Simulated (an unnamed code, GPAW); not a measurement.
# Optical response of a layer of BaPb2N2 (model structure), part 2 of 2

Aim: how much light one layer of BaPb2N2 (model structure) absorbs, and at which energies. The cell was made here by substitution or stacking, whether or not such a phase is known. The cell is first relaxed with the unnamed code.

GPAW 26.7.0; DFT, revPBE, plane-wave PAW (GPAW data sets), scalar-relativistic, RPA, optical limit.

So far: Set-up; Relaxation.

## 3. Ground state

First the ground state: is it a metal or has it a gap?

This step: DFT, revPBE, plane-wave PAW (GPAW data sets), scalar-relativistic, ground state (GPAW 26.7.0).

The cell differs from the one that the last finished run ended in (c 35.747 → 21.807 Å).

gs.py reads:

```python
from ase import Atoms
from ase.dft.bandgap import bandgap
from gpaw import GPAW, PW, FermiDirac

atoms = Atoms(['Pb', 'Pb', 'Ba', 'N', 'N'],
              cell=[[3.72495890, 0.00000001, 0.00000000],
                    [-1.86247946, 3.22590904, 0.00000000],
                    [0.00000000, 0.00000000, 21.80736046]],
              scaled_positions=[[1.00000000, 1.00000000, 0.35962103],
                                [0.33333333, 0.66666667, 0.64037897],
                                [0.66666667, 0.33333333, 0.50000000],
                                [1.00000000, 1.00000000, 0.58252201],
                                [0.33333333, 0.66666667, 0.41747799]],
              pbc=[True, True, False])
atoms.calc = GPAW(mode=PW(450), xc='revPBE', kpts={'size': (7, 7, 1), 'gamma': True},
                  occupations=FermiDirac(0.05), maxiter=150, txt='gs.txt')
print('energy (eV)', atoms.get_potential_energy())
print('Fermi level (eV)', atoms.calc.get_fermi_level())
print('valence electrons', atoms.calc.get_number_of_electrons())
print('gap (eV)', bandgap(atoms.calc, output=None)[0])
print('direct gap (eV)', bandgap(atoms.calc, direct=True, output=None)[0])
atoms.calc.write('gs.gpw')
```

Started as:

```console
OMP_NUM_THREADS=1 python gs.py
```

Numbers of over 12 decimals in the logs are rounded to 6 here.

Output:

```text
__  _  _
 | _ |_)|_||  |
 |__||  | ||/\| - 26.7.0

Versions:
  Python: 3.12.14
  ASE:    3.29.0
  Numpy:  2.5.5
  Scipy:  1.18.1
  Libxc:  7.0.0

Input parameters:
  mode=PW(ecut=450.000000),
  kpts=MonkhorstPack(size=(7, 7, 1), gamma=True),
  maxiter=150,
  occupations=Occupations(name='fermi-dirac', width=0.05, fixmagmom=False),
  xc=XC(name='revPBE')

Diagonalizing LCAO Hamiltonian
Converting LCAO to pw mode

        Pb
             N

            Ba
        N
             Pb

Atoms  # Å, Bohr magnetons
|   | symbol |         x |        y |         z |    initial magnetic moments |
| 0 |     Pb |  1.862479 | 3.225909 |  7.842385 | ( 0.0000,  0.0000,  0.0000) |
| 1 |     Pb | -0.000000 | 2.150606 | 13.964975 | ( 0.0000,  0.0000,  0.0000) |
| 2 |     Ba |  1.862479 | 1.075303 | 10.903680 | ( 0.0000,  0.0000,  0.0000) |
| 3 |      N |  1.862479 | 3.225909 | 12.703267 | ( 0.0000,  0.0000,  0.0000) |
| 4 |      N | -0.000000 | 2.150606 |  9.104093 | ( 0.0000,  0.0000,  0.0000) |

Unit cell  # Å
| periodic |         x |        y |         z |   lengths |     angles |
|      yes |  3.724959 | 0.000000 |  0.000000 |  3.724959 |  90.000000 |
|      yes | -1.862479 | 3.225909 |  0.000000 |  3.724959 |  90.000000 |
|       no |  0.000000 | 0.000000 | 21.807360 | 21.807360 | 120.000000 |

Number of symmetries: 1
Symmetry operations  # r_c * U_cc + t_c -> r_c
|   | kind |            matrix            |
| 0 |  E   |  1, 0, 0,  0, 1, 0,  0, 0, 1 |

BZ-sampling:
  Number of BZ points: 49
  Number of IBZ points: 25

  Monkhorst-Pack size: [7, 7, 1]
  Monkhorst-Pack shift: [0, 0, 0]

K-points  # in reciprocal-cell coordinates
|     |                                coordinates |     weight |
|   0 | (  0.00000000,   0.00000000,   0.00000000) | 0.02040816 |
|   1 | (  0.00000000,   0.14285714,   0.00000000) | 0.04081633 |
|   2 | (  0.00000000,   0.28571429,   0.00000000) | 0.04081633 |
|   3 | (  0.00000000,   0.42857143,   0.00000000) | 0.04081633 |
|   4 | (  0.14285714,  -0.42857143,   0.00000000) | 0.04081633 |
|   5 | (  0.14285714,  -0.28571429,   0.00000000) | 0.04081633 |
|   6 | (  0.14285714,  -0.14285714,   0.00000000) | 0.04081633 |
|   7 | (  0.14285714,   0.00000000,   0.00000000) | 0.04081633 |
|   8 | (  0.14285714,   0.14285714,   0.00000000) | 0.04081633 |
|   9 | (  0.14285714,   0.28571429,   0.00000000) | 0.04081633 |
| ... |                                            |            |
|  24 | (  0.42857143,   0.42857143,   0.00000000) | 0.04081633 |

Plane wave coefficients: 5719
Cutoff: 450.000000 eV

Spin-components: 1 (collinear spins)
Bands:           31
Projectors:      28
Spin-degeneracy: 2
Datatype:        complex128

Parallelization:
  kpt:    1
  domain: 1
  band:   1

Density:
  Valence electrons: 48.0
  Components: 1
  Grid points: [ 20  20 108]
  Charge: 0.0  # |e|

Potential:
  Grid points: [ 20  20 108]

species:
  Pb:
    name:    Lead
    id:
    Z:       82.0
    valence: 14
    core:    68
    charge:  0.0  # [|e|]
    compensation charges:
      type: gauss
      rc: 0.38  # [Å]
      lmax: 2
    cutoffs:
      filter: 2.36  # [Å]
      core: 2.43  # [Å]
    projectors
    | kind |    occ | energy [eV] | rcut [Å] |
    |   6s |  2.000 |     -11.901 |    1.259 |
    |   6p |  2.000 |      -3.435 |    1.275 |
    |   5d | 10.000 |     -21.184 |    1.217 |
    |    s |        |      15.310 |    1.259 |
    |    p |        |      23.776 |    1.275 |
    |    d |        |       6.028 |    1.217 |

    Using partial waves for Pb as LCAO basis

  Ba:
    name:    Barium
    id:
    Z:       56.0
    valence: 10
    core:    46
    charge:  0.0  # [|e|]
    compensation charges:
      type: gauss
      rc: 0.37  # [Å]
      lmax: 2
    cutoffs:
      filter: 2.06  # [Å]
      core: 2.33  # [Å]
    projectors
    | kind |    occ | energy [eV] | rcut [Å] |
    |   5s |  2.000 |     -33.650 |    1.164 |
    |   6s |  2.000 |      -3.191 |    1.164 |
    |   5p |  6.000 |     -18.758 |    1.164 |
    |    p |        |       0.000 |    1.164 |
    |    d |        |       0.000 |    1.164 |
    |    d |        |      27.211 |    1.164 |

    Using partial waves for Ba as LCAO basis

  N:
    name:    Nitrogen
    id:
    Z:       7.0
    valence: 5
    core:    2
    charge:  0.0  # [|e|]
    compensation charges:
      type: gauss
      rc: 0.18  # [Å]
      lmax: 2
    cutoffs:
      filter: 1.11  # [Å]
      core: 0.96  # [Å]
    projectors
    | kind |    occ | energy [eV] | rcut [Å] |
    |   2s |  2.000 |     -18.619 |    0.603 |
    |   2p |  3.000 |      -7.035 |    0.529 |
    |    s |        |       8.592 |    0.603 |
    |    p |        |      20.177 |    0.529 |
    |    d |        |       0.000 |    0.577 |

    Using partial waves for N as LCAO basis

Reference energy: -1358822.439481  # eV

eigensolver:
  PPCG
  Converge bands: occupied
  niter=2

density mixing:
  MSR1-Mixer
  Pratt-step length: 0.05
  Maximum mixing coefficient: 0.75
  Old densities: 10
  SVD Regularization: 0.005
  Good broyden scale: 1.0
  Trust region scale: 1.0
  Backstep threshold: 4.0
  History deletion threshold: 6.0
  Fourier metric: weight=20.0, sigma=0.015

occupation numbers:
  Fermi-Dirac:
    width: 0.0500  # eV

poisson solver:
  ecut: 3600.000000  # eV

xc functional:
  name: revPBE with 2 nearest neighbor stencil

convergence criteria:
- Maximum [total energy] change in last 3 cyles: 0.0005 eV / valence electron
- Maximum integral of absolute [dens]ity change: 0.0001 electrons / valence electron
- Maximum integral of absolute [eigenst]ate change: 4e-08 eV^2 / valence electron
maximum number of iterations: 150

SCF iterations
|iter     |      energy | eigst |  dens |
|iter:   1||  -28.035220 | +0.37 |       |
|iter:   2||  -25.674251 | -0.78 | -0.92 |
|iter:   3||  -22.953489 | -0.27 | -1.01 |
|iter:   4||  -22.760983 | -1.20 | -1.41 |
|iter:   5||  -22.680825 | -1.90 | -1.55 |
|iter:   6||  -22.664638 | -2.51 | -1.92 |
|iter:   7||  -22.664219c| -3.28 | -2.51 |
|iter:   8||  -22.664411c| -4.36 | -2.88 |
|iter:   9||  -22.664425c| -5.38 | -3.43 |
|iter:  10||  -22.664430c| -5.88 | -4.00c|
|iter:  11||  -22.664427c| -6.20 | -3.95 |
|iter:  12||  -22.664427c| -7.15 | -4.62c|
|iter:  13||  -22.664427c| -7.76c| -5.02c|

Converged in 13 steps
Energy contributions relative to reference atoms: (reference = -1358822.439481)

Energy contributions:
  Kinetic:          26.863506
  Coulomb:         -23.183064
  Zero:             -0.223728
  External:          0.000000
  Xc:              -26.121141
  Entropy:          -0.000001
  Spinorbit:         0.000000
  ----------------------------
  Free energy:     -22.664428
  Extrapolated:    -22.664427

dipole moment: (-11.735285, -22.099876, 0.000073)  # |e|*Ang

Fermi level: 1.208
Eigenvalues  # (at kpt = [0.000, 0.000, 0.000])
| band index |      eig [eV] | occ [0-2] |
|          0 |       -25.935 |     2.000 |
|        ... |               |           |
|         16 |        -6.285 |     2.000 |
|         17 |        -6.161 |     2.000 |
|         18 |        -0.381 |     2.000 |
|         19 |        -0.350 |     2.000 |
|         20 |        -0.350 |     2.000 |
|         21 |         0.120 |     2.000 |
|         22 |         0.120 |     2.000 |
|         23 |         0.657 |     2.000 |
|         24 |         1.734 |     0.000 |
|         25 |         2.310 |     0.000 |
|         26 |         4.041 |     0.000 |
|         27 |         4.515 |     0.000 |
|         28 |         4.815 |     0.000 |
|         29 |         5.493 |     0.000 |
|         30 |         5.493 |     0.000 |

Gap: 1.077 eV
Transition (v -> c):
  (s=0, k=0, n=23, [0.00, 0.00, 0.00]) -> (s=0, k=0, n=24, [0.00, 0.00, 0.00])
No difference between direct/indirect transitions
vacuum-level: 4.897  # V

--- standard output ---
energy (eV) -22.664427
Fermi level (eV) 1.207752
valence electrons 48.0
gap (eV) 1.076664
direct gap (eV) 1.076664
```

This step gave:

* energy: -22.66 eV
* Fermi energy: 1.208 eV
* gap on the k-mesh: 1.077 eV
* direct gap on the mesh: 1.077 eV
* electrons: 48

There is a gap, 1.08 eV on this mesh (points off the mesh can give less), so no carriers' term is needed.

## 4. Bands for the response

The response needs many more empty bands than the density does.

This step: DFT, revPBE, plane-wave PAW (GPAW data sets), scalar-relativistic, bands at fixed density (GPAW 26.7.0).

nscf.py reads:

```python
from ase.dft.bandgap import bandgap
from gpaw import GPAW, FermiDirac

calc = GPAW('gs.gpw').fixed_density(kpts={'size': (14, 14, 1), 'gamma': True}, nbands=59, convergence={'bands': 53},
                                    occupations=FermiDirac(0.001), txt='nscf.txt')
print('gap (eV)', bandgap(calc, output=None)[0])
print('direct gap (eV)', bandgap(calc, direct=True, output=None)[0])
calc.write('full.gpw', mode='all')
```

Started as:

```console
OMP_NUM_THREADS=1 python nscf.py
```

Output:

```text
Diagonalizing LCAO Hamiltonian
Converting LCAO to pw mode
convergence criteria:
- Maximum integral of absolute [eigenst]ate change: 4e-08 eV^2 / valence electron
maximum number of iterations: 150

SCF iterations
|iter     |      energy | eigst |  dens |
|iter:   1||             | +3.08 |       |
|iter:   2||             | +1.92 |       |
|iter:   3||             | +1.16 |       |
|iter:   4||             | +0.06 |       |
|iter:   5||             | -0.77 |       |
|iter:   6||             | -1.68 |       |
|iter:   7||             | -2.35 |       |
|iter:   8||             | -3.13 |       |
|iter:   9||             | -3.74 |       |
|iter:  10||             | -4.48 |       |
|iter:  11||             | -5.07 |       |
|iter:  12||             | -5.79 |       |
|iter:  13||             | -6.37 |       |
|iter:  14||             | -7.03 |       |
|iter:  15||             | -7.43c|       |
SCF steps: 15
  __  _  _
 | _ |_)|_||  |
 |__||  | ||/\| - 26.7.0

Versions:
  Python: 3.12.14
  ASE:    3.29.0
  Numpy:  2.5.5
  Scipy:  1.18.1
  Libxc:  7.0.0

Input parameters:
  mode=PW(ecut=450.000000),
  convergence={'bands': 53},
  gpts=array([ 20,  20, 108]),
  kpts=MonkhorstPack(size=(14, 14, 1), gamma=True),
  maxiter=150,
  nbands=59,
  occupations=Occupations(name='fermi-dirac', width=0.001, fixmagmom=False),
  parallel={},
  xc=XC(name='revPBE')

--- standard output ---
gap (eV) 1.076230
direct gap (eV) 1.076664
```

Read-outs, printed or worked out from the files:

- gap on the k-mesh: 1.076 eV

## 5. Dielectric function, RPA

Local fields let the induced charge screen the field inside the cell, which as a rule lowers ε, most along directions where the density is uneven.

This step: DFT, revPBE, plane-wave PAW (GPAW data sets), scalar-relativistic, RPA, optical limit (GPAW 26.7.0).

df.py reads:

```python
from gpaw.response.df import DielectricFunction

df = DielectricFunction('full.gpw', frequencies={'type': 'nonlinear', 'domega0': 0.03, 'omega2': 8},
                        ecut=50,
                        eta=0.2,
                        nbands=53,
                        truncation='2D',
                        txt='df.txt')
for direction in ['x', 'z']:
    df.get_polarizability(xc='RPA', direction=direction, filename=f'df_{direction}.csv')
```

Started as:

```console
OMP_NUM_THREADS=1 python df.py
```

Output:

```text
Using integrator: PointIntegrator
NonLinearFrequencyDescriptor(from 0.000 to 40.815 eV, 438 points)
Nonperiodic BCs:  [False False  True]
Using integrator: PointIntegrator
NonLinearFrequencyDescriptor(from 0.000 to 40.815 eV, 438 points)
Nonperiodic BCs:  [False False  True]

Calculating chi0 body with:
    Ground state adapter containing:
    Number of spins: 1
    Number of kpoints: 196
    Number of irreducible kpoints: 100
    Number of completely occupied states: 24
    Number of partially occupied states: 24

    Linear response parametrization:
    q_c: [0.0, 0.0, 0.0]
    Number of frequency points: 438
    Planewave cutoff: 50.0
    Number of bands: 53
    Number of planewaves: 205
    Broadening (eta): 0.2

Integrating chi0 body.

Symmetries of q_c:
    Direct symmetries (Uq -> q): 1
    Indirect symmetries (TUq -> q): 1
In total 2 allowed symmetries.

100 groups of equivalent kpoints. 48.979592% reduction.

Integral kind: spectral function

Calculating chi0 optical extensions with:
    Ground state adapter containing:
    Number of spins: 1
    Number of kpoints: 196
    Number of irreducible kpoints: 100
    Number of completely occupied states: 24
    Number of partially occupied states: 24

    Linear response parametrization:
    Number of frequency points: 438
    Planewave cutoff: 50.0
    Number of bands: 53
    Number of planewaves: 205
    Broadening (eta): 0.2
Integrating chi0 head and wings.

Symmetries of q_c:
    Direct symmetries (Uq -> q): 1
    Indirect symmetries (TUq -> q): 1
In total 2 allowed symmetries.

100 groups of equivalent kpoints. 48.979592% reduction.

Integral kind: spectral function wings
```

Numbers from this step:

| Property | Result |
| --- | --- |
| static polarisability along x | 7.191 Å |

Some rows of df_x.csv (energy; Re and Im without local fields; Re and Im with them):

```text
0.000000, 7.948982, 0.000000, 7.190815, 0.000000
0.366838, 8.052964, 0.119053, 7.283516, 0.106205
0.747880, 8.411213, 0.282185, 7.603230, 0.252311
1.143969, 9.187123, 0.614787, 8.297608, 0.553877
1.556014, 10.473906, 1.907712, 9.432072, 1.750511
1.984998, 10.521029, 4.029476, 9.346989, 3.655874
2.431988, 12.943403, 6.666901, 11.374391, 5.727256
2.898142, 8.910955, 12.707570, 8.174553, 10.651747
3.384719, 1.807696, 11.481471, 2.317691, 10.378865
3.893091, 0.875345, 10.325504, 1.372586, 9.189510
4.424758, -1.495013, 8.331213, -0.980441, 7.820771
4.981356, -1.898539, 5.856851, -1.589850, 5.417826
5.564682, -1.501661, 5.622946, -1.006050, 4.960269
6.176709, -3.794198, 4.510371, -3.050060, 4.974124
6.819608, -2.866857, 2.462515, -2.698830, 2.699723
7.495775, -2.110843, 1.823146, -2.046169, 2.027593
8.207861, -1.383442, 1.321025, -1.545333, 1.391850
8.958808, -1.148693, 1.554443, -1.338359, 1.450041
9.751884, -1.310527, 1.304412, -1.286443, 1.238380
```

The absorbance of the free sheet, E ∥ x has structure finer than the step of the table below, so its rows give means over 0.5 eV, whole bins alone (the curve runs from 0 to 10.1 eV). Peaks (eV: height): 3.18: 19.0, 5.97: 17.9.

Sum at mesh points, not converged in k; values under the direct gap are tails of Lorentzian lines. Table of absorbance of the free sheet, E ∥ x by photon energy; means over each step:

photon energy (eV), absorbance of the free sheet, E ∥ x (%) and a bar:
```
      0.5        0.1 
      1.0        0.3 
      1.5        1.5 ##
      2.0        4.1 #######
      2.5        9.6 ################
      3.0       17.3 #############################
      3.5       17.6 #############################
      4.0       18.1 ##############################
      4.5       17.3 #############################
      5.0       14.8 #########################
      5.5       14.8 #########################
      6.0       17.0 ############################
      6.5       12.7 #####################
      7.0        9.8 ################
      7.5        8.6 ##############
      8.0        7.3 ############
      8.5        7.5 ############
      9.0        7.6 #############
      9.5        7.3 ############
```

Sum at mesh points, not converged in k; values under the direct gap are tails of Lorentzian lines. Table of Im polarisability per area by photon energy; read off at these points:

```
photon energy (eV)  E ∥ x (Å)  E ∥ z (Å)
             0.000          0          0
             0.250     0.0707    0.00123
             0.500      0.151    0.00273
             0.750      0.253    0.00520
             1.000      0.410     0.0111
             1.250      0.714     0.0199
             1.500       1.48     0.0238
             1.750       2.56     0.0230
             2.000       3.66     0.0284
             2.250       3.77     0.0332
             2.500       6.82     0.0496
             2.750       9.59     0.0511
             3.000       11.4     0.0547
             3.098       11.9     0.0554
             3.250       11.3     0.0589
             3.500       9.79     0.0740
             3.750       8.61     0.0976
             4.000       9.09      0.109
             4.250       8.14      0.113
             4.500       7.52      0.126
             4.750       6.36      0.152
             5.000       5.37      0.169
             5.250       5.06      0.200
             5.500       4.94      0.183
             5.750       5.31      0.181
             6.000       5.75      0.194
             6.250       4.54      0.181
             6.500       3.51      0.202
             6.750       2.83      0.234
             7.000       2.45      0.204
             7.250       2.12      0.186
             7.500       2.02      0.195
             7.750       1.78      0.180
             8.000       1.54      0.161
             8.250       1.39      0.173
             8.500       1.52      0.193
             8.750       1.52      0.210
             9.000       1.43      0.246
             9.250       1.37      0.280
             9.500       1.32      0.304
             9.750       1.24      0.321
            10.000       1.08      0.360
```

## 6. What came out

| Property | Result |
| --- | --- |
| static polarisability along x | 7.19 Å |

In words: At this level (revPBE, RPA) the BaPb2N2 sheet has a static in-plane polarisability of 7.19 Å and absorbs 5.1 % of green light at normal incidence. On the mesh the gap is 1.08 eV and the least direct gap 1.08 eV. Excitons and phonon-assisted transitions are missing; revPBE gaps are as a rule too small, which pulls the onset down and the polarisability up, while the missing spin-orbit coupling works the other way with such heavy atoms. Spin-orbit coupling is left out although heavy atoms are present. The curves end at 10 eV, about where the summed bands run out. GPAW gives the polarisability directly, with the Coulomb interaction cut off across the sheet. The mesh misses the corner K of the hexagonal zone, so gaps read from it can be too wide where band edges lie there. The sum runs over mesh points 0.14 Å⁻¹ apart with no interpolation, so peaks are partly noise of the mesh; over so small a direct gap single mesh points weigh heavily, so ε∞, n and their changes from run to run can be far off.

[Machine, clock and banner lines and Python warnings are left out of the logs.]

[Logs are printed without paths, hosts, clocks, repeated set-up lines and the standing remarks that a program may print on its own settings, such as how far it seeks lower states.]

[Hosts, paths, dates, database ids (printed as entryN), source tags and the programs' standing remarks are cut or masked in the printed files.]
